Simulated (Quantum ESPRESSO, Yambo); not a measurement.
An input for Yambo 5.3.0 (Mg2Ge (Fm-3m)):

```
optics
bss
bse
em1s
dipoles
rim_cut
RandQpts= 1000000
RandGvec= 1 RL
Chimod= "HARTREE"
BSKmod= "SEX"
BSEmod= "resonant"
BSSmod= "d"
BSENGexx= 1 RL
BSENGBlk= 4 Ry
% BSEQptR
 1 | 1 |
%
% BSEBands
 19 | 25 |
%
% BEnRange
 0 | 4 | eV
%
% BDmRange
 0.1 | 0.1 | eV
%
BEnSteps= 81
% BLongDir
 1 | 0 | 0 |
%
% BndsRnXs
 18 | 36 |
%
NGsBlkXs= 4 Ry
% LongDrXs
 1 | 1 | 1 |
%
% KfnQP_E
 0.57 | 1.0 | 1.0 |
%
WRbsWF
FFTGvecs= 52 Ry
```

The database entry behind the starting cell differs from later determinations by our own check (0.1 to 0.3 % short, probably kX units), so it need not match the best structure at ambient conditions.

```sh
OMP_NUM_THREADS=1 mpirun -n 4 yambo -F bse7.in -J bse7,bse6_W -C bse7 > bse7.log
```

The stored states that it reads are on a 6×6×6 mesh. The structure is cubic, space group Fm-3m (No. 225). The conventional cell has a = 6.378 Å, b = 6.378 Å, c = 6.378 Å, α = 90.00°, β = 90.00°, γ = 90.00°. Mg has 4 Ge at 2.76 Å nearest. Ge has 8 Mg at 2.76 Å nearest. Farther neighbours are not listed.

Q: Estimate wall time and host memory on 4 MPI ranks of Arm Neoverse V1, shared host.

It took 61 s; on shared hardware allow 31 s to 2 min. Peak host memory was 1.6 GiB.

The kernel grows as the square of the matrix size, and full diagonalisation as its cube.

[Paths, hosts, dates, memory and timing lines, banners, echoed tables and standing remarks are left out of the program output.]

[Logs are printed without paths, hosts, clocks, repeated set-up lines and the standing remarks that a program may print on its own settings, such as how far it seeks lower states.]

[Runs of the session that timed out or met a known fault of the program may be left out.]

[Hosts, paths, dates, database ids (printed as entryN), source tags and the programs' standing remarks are cut or masked in the printed files.]

[This study's Quantum ESPRESSO runs used version 7.5.]
